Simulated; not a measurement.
**GaN (F-43m): modes against uniaxial strain along [110]**

Aim: how do the optical modes of GaN (F-43m) shift and split under this strain?

Main program and level: unnamed code; DFT LDA, scalar-relativistic, plane waves, PAW; PAW set soft_1.

This is a report of a sequence of runs, with most program output left out.

## Step 1: Set-up

The structure is cubic, space group F-43m (No. 216). Conventional cell: a = 4.507 Å, b = 4.507 Å, c = 4.507 Å, α = 90.00°, β = 90.00°, γ = 90.00°. Nearest to N lie 4 Ga at 1.95 Å. Ga has 4 N at 1.95 Å nearest. Farther neighbours and most contacts between anions are not listed.

## Step 2: Relaxation

Harmonic phonons are second derivatives at a point where the forces vanish, and they are wanted at zero stress, so atoms and cell are relaxed first.

File input.yaml:

```yaml
crystal:
  lattice:
    - [0.0, 2.2535006075, 2.2535006075]
    - [2.2535006075, 0.0, 2.2535006075]
    - [2.2535006075, 2.2535006075, 0.0]
  atoms:
    - { symbol: "N", position: [0.25, 0.25, 0.25] }
    - { symbol: Ga, position: [0.0, 0.0, 0.0] }
kpoints:
  mp_grid: { grid: [10, 10, 10] }
hamiltonian:
  xc: lda
  pseudopotentials: { kind: paw, paw: { folder: soft_1 }, xc_functional: pbe }
scf:
  occupations: { method: gaussian, width: 0.02 }
output:
  forces: true
  stress: true
  eigenvalues: true
relax:
  adjacent_minimum: "off"
  f_tol: 0.005
  max_steps: 80
  cell: { stress_tol: 0.05 }
```

On the command line:

```
> dft run input.yaml --threads 4 --pin off --max-ram 10240MiB --backend cpu --events-out ev --progress --plain --runs-dir out
```

Run time: 4.2 s. Hardware: 4 threads of Arm Neoverse V1, shared host; peak memory 0.31 GiB; 14 s of CPU time.

Relaxation path:

```tsv
step	energy less that of the first step (eV)	largest force component (eV/Å)	pressure (GPa)	volume (Å³)
1	0.0000	0.0000	-6.50	22.89
2	-0.0146	0.0000	-2.70	22.42
3	-0.0179	0.0000	0.16	22.10
4	-0.0179	0.0000	0.00	22.12
5*	-0.0164	0.0000	-0.11	22.12
6	-0.0164	0.0000	0.00	22.11
7*	-0.0164	0.0000	0.00	22.11
```

Relaxation steps marked * repeat the geometry before them on a plane-wave basis chosen anew for their cell, so energy and pressure can jump there.

The run keeps the 24 symmetry operations that it works with, so distortions that break them were not tested.

```tsv
conventional cell, symmetrised	before	after	change
a (Å)	4.507	4.455	-1.1 %
b (Å)	4.507	4.455	-1.1 %
c (Å)	4.507	4.455	-1.1 %
volume (Å³/atom)	11.44	11.05	-3.4 %
```

The relaxed structure:

```xyz
2
Lattice="0.0000 2.2276 2.2276 2.2276 0.0000 2.2276 2.2276 2.2276 0.0000" Properties=species:S:1:pos:R:3 pbc="T T T"
N     1.1138    1.1138    1.1138
Ga    0.0000    0.0000    0.0000
```

This step gave:

| Quantity | Value |
| --- | --- |
| pressure | -0.001384 GPa |
| gap on the k-mesh | 1.961 eV |
| volume per atom | 11.05 Å³ |

In this step the volume went from 11.44 to 11.05 Å³/atom.

## Step 3: Tight relaxation

Phonons need small forces and stress, so the relaxation is finished with tight tolerances on 12×12×12 k points.

input.yaml, the sections that differ from step 2:

```yaml
crystal:
  lattice:
    - [0.0, 2.2276025128, 2.2276025128]
    - [2.2276025128, 0.0, 2.2276025128]
    - [2.2276025128, 2.2276025128, 0.0]
  atoms:
    - { symbol: "N", position: [0.25, 0.25, 0.25] }
    - { symbol: Ga, position: [0.0, 0.0, 0.0] }
kpoints:
  mp_grid: { grid: [12, 12, 12] }
scf:
  occupations: { method: fixed }
relax:
  adjacent_minimum: "off"
  f_tol: 0.001
  max_steps: 60
  cell: { stress_tol: 0.01 }
# hamiltonian, output: as in step 2
```

Run time: 1.7 s. Hardware: 4 threads; peak memory 0.31 GiB.

Little changed from the start: no atom moved by 0.005 Å and no cell edge by 0.1 %.

This step gave:

```yaml
pressure: -7.36e-4 GPa
```

The forces vanish by symmetry and the pressure is -0.001 GPa, within the tolerances set. The cell now holds 11.05 Å³/atom.

## Step 4: Zone-centre response at rest

The modes at rest are the reference of the series, and the response to a field gives the dielectric tensor and the Born charges.

Changes to input.yaml since step 3:

```diff
@@ -16,9 +16,6 @@
 output:
-  forces: true
-  stress: true
   eigenvalues: true
-relax:
-  adjacent_minimum: "off"
-  f_tol: 0.001
-  max_steps: 60
-  cell: { stress_tol: 0.01 }
+phonons:
+  method: dfpt
+  dielectric: true
+  rigid_motions: translations
```

Run time: 22 s. Hardware: 4 threads; peak memory 0.63 GiB.

This step gave:

- sum-rule residual before enforcement: 3.81e-4 eV/Å²
- miss of the charge sum rule: 1.74e-4 e
- estimated error of the dielectric tensor: 0.01491
- estimated error of the Born charges: 0.01347 e
- point group: -43m
- highest optical mode at the zone centre (no LO-TO term): 552.5 cm⁻¹
- lowest optical zone-centre mode: 552.5 cm⁻¹
- mean high-frequency dielectric constant: 5.758
- largest Born charge (third of the trace): -2.632 e
- mean static dielectric constant: 10.09
- top of the zone-centre spectrum with the field: 731.3 cm⁻¹

Without the LO-TO term. Patterns of degenerate modes are one choice out of their space. Modes at Γ, with each element's share of the kinetic energy:

```tsv
mode	frequency (cm⁻¹)	symmetry	N %	Ga %
1	0.0	acoustic	17	83
2	0.0	acoustic	17	83
3	0.0	acoustic	17	83
4	552.5	T2	83	17
5	552.5	T2	83	17
6	552.5	T2	83	17
```

Displacements in mode 4 (552.5 cm⁻¹), the largest set to 1:
```
N1   1.00  0.00  0.00
Ga2 -0.20  0.00  0.00
```

Optical modes at the zone centre, without and with the macroscopic field of the longitudinal modes; each column is sorted by frequency, so a row need not hold one and the same mode. Modes with and without the field, by row:

```tsv
rank among optical modes	no field (cm⁻¹)	q along (1, 0, 0) (cm⁻¹)
1	552.5	552.5
2	552.5	552.5
3	552.5	731.3
```

Born charge (rows field, columns displacement) (e), principal values of the symmetric part by kind of site:

```tsv
atom	atoms with these values	low	middle	high	mean
N1	1	-2.63	-2.63	-2.63	-2.63
Ga2	1	2.63	2.63	2.63	2.63
```

In full for Ga2:

```
2.63 0.00 0.00
0.00 2.63 0.00
0.00 0.00 2.63
```

High-frequency dielectric tensor:

```
5.76 0.00 0.00
0.00 5.76 0.00
0.00 0.00 5.76
```

Static dielectric tensor (ions relaxed, fixed cell):

```
10.09  0.00  0.00
 0.00 10.09  0.00
 0.00  0.00 10.09
```

Transverse modes. Lines of the infrared spectrum (strongest = 100):

```tsv
position (cm⁻¹)	label	relative intensity
552	T2	100
```

Before it was imposed, the acoustic sum rule was missed by 3.8e-4 eV/Å² and the charge sum rule by 1.7e-4 e. Small misses are needed for a sound result but don't prove that mesh and cutoff are converged. The lowest optical mode is real, 553 cm⁻¹.

## Step 5: Relaxation of a member: uniaxial strain of +4 % along [110]

The cell takes a uniaxial strain of +4 % along [110]. The strained length and the angles are held, while the rest of the cell and the atoms relax.

input.yaml, the sections that differ from step 4:

```yaml
crystal:
  lattice:
    - [0.0415430807, 2.2751635326, 2.1867166411]
    - [2.2751635326, 0.0415430807, 2.1867166411]
    - [2.3167066132, 2.3167066132, -1.0e-10]
  atoms:
    - { symbol: "N", position: [0.2479784311, 0.2479784311, 0.2520215689] }
    - { symbol: Ga, position: [0.0020215689, 0.0020215689, -0.0020215689] }
  conventional_axes: [[0, 0, 1], [1, -1, 0], [1, 1, -1]]
output:
  forces: true
  stress: true
  eigenvalues: true
relax:
  adjacent_minimum: "off"
  f_tol: 0.001
  max_steps: 60
  cell: { stress_tol: 0.01, fix: [a, angles] }
# kpoints, hamiltonian, scf: as in step 4
# phonons: removed
```

The job ended after 18 s (4 threads; peak memory 0.41 GiB; 69 s of CPU time).

Step by step:

```tsv
step	energy less that of the first step (eV)	largest force component (eV/Å)	pressure (GPa)	volume (Å³)
1	0.0000	0.0639	-4.52	22.63
2	-0.0008	0.0464	-3.95	22.56
3	-0.0011	0.0124	-3.59	22.51
4	-0.0011	0.0001	-3.61	22.51
5*	-0.0008	0.0000	-3.62	22.51
6	-0.0008	0.0003	-3.62	22.51
7	-0.0008	0.0000	-3.61	22.51
8*	-0.0008	0.0000	-3.61	22.51
```

Relaxation steps marked * repeat the geometry before them on a plane-wave basis chosen anew for their cell, so energy and pressure can jump there.

The run keeps the 4 symmetry operations that it works with, so distortions that break them were not tested.

```tsv
conventional cell, symmetrised	before	after	change
a (Å)	3.159	3.162	+0.1 %
b (Å)	3.276	3.276	-0.0 %
c (Å)	4.373	4.345	-0.6 %
volume (Å³/atom)	11.32	11.25	-0.5 %
```

The relaxed structure:

```xyz
2
Lattice="0.0404 2.2763 2.1725 2.2763 0.0404 2.1725 2.3167 2.3167 0.0000" Properties=species:S:1:pos:R:3 pbc="T T T"
N     1.1584    1.1584    1.0748
Ga    0.0000    0.0000    0.0115
```

Numbers from this step:

| Item | Value |
| --- | --- |
| pressure | -3.610 GPa |
| gap on the k-mesh | 1.688 eV |
| volume per atom | 11.25 Å³ |

The largest force component left is 0.0065 meV/Å.

## Step 6: Zone-centre modes of the member: uniaxial strain of +4 % along [110]

The zone-centre modes follow for uniaxial strain of +4 % along [110].

input.yaml, the sections that differ from step 5:

```yaml
crystal:
  lattice:
    - [0.0404239444, 2.2762826689, 2.1725276978]
    - [2.2762826689, 0.0404239444, 2.1725276978]
    - [2.3167066132, 2.3167066132, -1.0e-10]
  atoms:
    - { symbol: "N", position: [0.2473550024, 0.2473550024, 0.2526449976] }
    - { symbol: Ga, position: [0.0026449976, 0.0026449976, -0.0026449976] }
output:
  eigenvalues: true
phonons:
  method: dfpt
# kpoints, hamiltonian, scf: as in step 5
# relax: removed
```

Wall time 17 s (4 threads); peak memory 0.69 GiB; 64 s of CPU time.

Numbers from this step:

```yaml
sum_rule_residual_before_enforcement: 3.07e-4 eV/Å²
point_group: mm2
highest_optical_mode_at_the_zone_centre_no_lo_to_term: 554.4 cm⁻¹
lowest_optical_zone_centre_mode: 524.3 cm⁻¹
```

Without the LO-TO term. Patterns of degenerate modes are one choice out of their space. Modes at Γ, with each element's share of the kinetic energy:

```tsv
mode	frequency (cm⁻¹)	symmetry	N %	Ga %
1	0.0	acoustic	17	83
2	0.0	acoustic	17	83
3	0.0	acoustic	17	83
4	524.3	B2	83	17
5	527.9	A1	83	17
6	554.4	B1	83	17
```

Displacements in mode 4 (524.3 cm⁻¹), the largest set to 1:
```
N1   1.00  1.00  0.00
Ga2 -0.20 -0.20  0.00
```

Displacements in mode 6 (554.4 cm⁻¹), the largest set to 1:
```
N1  -1.00  1.00  0.00
Ga2  0.20 -0.20  0.00
```

Without the LO-TO term the lowest optical mode is real, 524 cm⁻¹, and the highest lies at 554.4 cm⁻¹.

## Step 7: Relaxation of a member: uniaxial strain of -4 % along [110]

The cell takes a uniaxial strain of -4 % along [110]. The strained length and the angles are held, while the rest of the cell and the atoms relax.

input.yaml, the sections that differ from step 6:

```yaml
crystal:
  lattice:
    - [-0.0421282726, 2.1806266849, 2.2659593012]
    - [2.1806266849, -0.0421282726, 2.2659593012]
    - [2.1384984124, 2.1384984124, 0.0]
  atoms:
    - { symbol: "N", position: [0.2522369623, 0.2522369623, 0.2477630377] }
    - { symbol: Ga, position: [-0.0022369623, -0.0022369623, 0.0022369623] }
  conventional_axes: [[0, 0, 1], [1, -1, 0], [1, 1, -1]]
output:
  forces: true
  stress: true
  eigenvalues: true
relax:
  adjacent_minimum: "off"
  f_tol: 0.001
  max_steps: 60
  cell: { stress_tol: 0.01, fix: [a, angles] }
# kpoints, hamiltonian, scf: as in step 6
# phonons: removed
```

It took 18 s on 4 threads; peak memory 0.41 GiB; 69 s of CPU time.

Relaxation path:

```tsv
step	energy less that of the first step (eV)	largest force component (eV/Å)	pressure (GPa)	volume (Å³)
1	0.0000	0.1192	5.48	21.54
2	-0.0006	0.0833	4.78	21.60
3	-0.0008	0.0187	4.30	21.64
4	-0.0008	0.0003	4.28	21.65
5	-0.0008	0.0001	4.31	21.64
6*	-0.0011	0.0000	4.32	21.64
7	-0.0011	0.0000	4.30	21.64
8*	-0.0011	0.0000	4.30	21.64
```

Relaxation steps marked * repeat the geometry before them on a plane-wave basis chosen anew for their cell, so energy and pressure can jump there.

Forces are held to the 4 operations that the run works with; a distortion that breaks them can't arise in this run.

```tsv
conventional cell, symmetrised	before	after	change
a (Å)	3.024	3.024	+0.0 %
b (Å)	3.143	3.142	-0.1 %
c (Å)	4.532	4.556	+0.5 %
volume (Å³/atom)	10.77	10.82	+0.5 %
```

Final coordinates:

```xyz
2
Lattice="-0.0415 2.1800 2.2782 2.1800 -0.0415 2.2782 2.1385 2.1385 0.0000" Properties=species:S:1:pos:R:3 pbc="T T T"
N     1.0692    1.0692    1.1529
Ga    0.0000    0.0000   -0.0138
```

Numbers from this step:

```
pressure          : 4.302 GPa
gap on the k-mesh : 1.832 eV
volume per atom   : 10.82 Å³
```

The largest force component left is 0.0012 meV/Å.

## Step 8: Modes of this member: uniaxial strain of -4 % along [110]

The zone-centre modes follow for uniaxial strain of -4 % along [110].

input.yaml, the sections that differ from step 7:

```yaml
crystal:
  lattice:
    - [-0.0414559704, 2.1799543828, 2.2781830788]
    - [2.1799543828, -0.0414559704, 2.2781830788]
    - [2.1384984124, 2.1384984124, 0.0]
  atoms:
    - { symbol: "N", position: [0.2530250648, 0.2530250648, 0.2469749352] }
    - { symbol: Ga, position: [-0.0030250648, -0.0030250648, 0.0030250648] }
output:
  eigenvalues: true
phonons:
  method: dfpt
# kpoints, hamiltonian, scf: as in step 7
# relax: removed
```

Run time: 17 s. Hardware: 4 threads; peak memory 0.68 GiB.

This step gave:

```yaml
sum_rule_residual_before_enforcement: 1.86e-4 eV/Å²
highest_optical_mode_at_the_zone_centre_no_lo_to_term: 579.7 cm⁻¹
lowest_optical_zone_centre_mode: 555.9 cm⁻¹
```

Without the LO-TO term. Patterns of degenerate modes are one choice out of their space. Modes at Γ, with each element's share of the kinetic energy:

```tsv
mode	frequency (cm⁻¹)	symmetry	N %	Ga %
1	0.0	acoustic	17	83
2	0.0	acoustic	17	83
3	0.0	acoustic	17	83
4	555.9	B2	83	17
5	567.7	B1	83	17
6	579.7	A1	83	17
```

Without the LO-TO term the lowest optical mode is real, 556 cm⁻¹, and the highest lies at 579.7 cm⁻¹.

## Step 9: All members side by side

The members are set side by side, also those not shown above.

Stress is positive in compression; energies are extrapolated to zero smearing, and E0 is that at rest; the edges not held and the atoms are relaxed in each cell. State of the crystal along the series:

```tsv
strain (%)	stress along the axis (GPa)	free strain along [-110] (%)	free strain along [001] (%)	E - E0 (meV/atom)	gap on mesh (eV)
-4	12.9	-0.278	2.271	17.57	1.832
-3	9.476	-0.2176	1.722	9.725	1.876
-2	6.187	-0.1513	1.16	4.261	1.912
-1	3.028	-0.07846	0.5862	1.063	1.94
0	-7.36e-4	0	0	0	1.961
1	-2.899	0.08402	-0.5991	1.024	1.893
2	-5.67	0.1746	-1.211	3.963	1.825
3	-8.314	0.2702	-1.835	8.729	1.756
4	-10.83	0.3706	-2.472	15.22	1.688
```

Without the LO-TO term; optical modes are counted from below at rest and tracked from member to member by their patterns, and modes that stay within 0.3 cm⁻¹ of each other stand once; labels, where given, are those at rest; the edges not held and the atoms are relaxed in each cell. Optical modes along the series:

```tsv
strain (%)	optical mode 1 T2, moving along [001] (cm⁻¹)	optical mode 2 T2, moving along [110] (cm⁻¹)	optical mode 3 T2, moving along [-110] (cm⁻¹)
-4	579.7	567.7	555.9
-3	572.7	565.1	554.5
-2	565.9	561.8	553.5
-1	559.1	557.5	552.9
0	552.5	552.5	552.5
1	546.1	546.6	552.5
2	539.8	540	552.8
3	533.8	532.5	553.5
4	527.9	524.3	554.4
```

Value and slope at zero strain of a cubic (a lower polynomial where under five rows exist) through the rows within 2 % of rest. Slopes at rest:

```tsv
mode	frequency (cm⁻¹)	shift per percent of strain (cm⁻¹)	shift per GPa of compressive stress (cm⁻¹)
optical mode 1 T2, moving along [001]	552.5	-6.51	2.2
optical mode 2 T2, moving along [110]	552.5	-5.45	1.84
optical mode 3 T2, moving along [-110]	552.5	-0.18	0.06
```

## Step 10: What came out

```yaml
members: 9
highest_optical_mode_at_the_zone_centre_no_lo_to_term_at_rest: 552.5 cm⁻¹
young_s_modulus_along_110: 296 GPa
optical_mode_1_t2_moving_along_001_shift_per_percent: -6.51 cm⁻¹
optical_mode_2_t2_moving_along_110_shift_per_percent: -5.45 cm⁻¹
optical_mode_3_t2_moving_along_minus_110_shift_per_percent: -0.18 cm⁻¹
```

**Reading.** The stress changes by 2.96 GPa for each percent, a Young’s modulus of 296 GPa along [110]. For each percent the free edges respond with 0.08 % along [-110] and -0.59 % along [001]. The strain lowers the symmetry: the level at 552.5 cm⁻¹ splits, into 579.7, 567.7 and 555.9 cm⁻¹ at -4 %. Within 2 % of rest optical mode 3 T2, moving along [-110] bends away from a straight line, so a single slope holds only near rest. The fastest shift in the table of slopes is -6.5 cm⁻¹ for each percent (optical mode 1 T2, moving along [001]), or 2.2 cm⁻¹ for each GPa of compressive stress. For small strain, the measured shift of a line that Raman or infrared light can see, divided by its slope, estimates the stress, if the state of stress is of this kind. For infrared-active modes these slopes hold for the transverse lines; longitudinal ones carry the field and shift otherwise. These are harmonic frequencies at zero temperature: anharmonic shifts, linewidths and thermal expansion are left out. The PAW files were made for PBE; the program adapts parts of them to the functional of the run, but their partial waves stay those of PBE, an approximation that was not tested in this session. Only the zone centre was solved, so an instability at another wavevector cannot show here.

[Logs are printed without paths, hosts, clocks, repeated set-up lines and the standing remarks that a program may print on its own settings, such as how far it seeks lower states.]

[Hosts, paths, dates, database ids (printed as entryN), source tags and the programs' standing remarks are cut or masked in the printed files.]
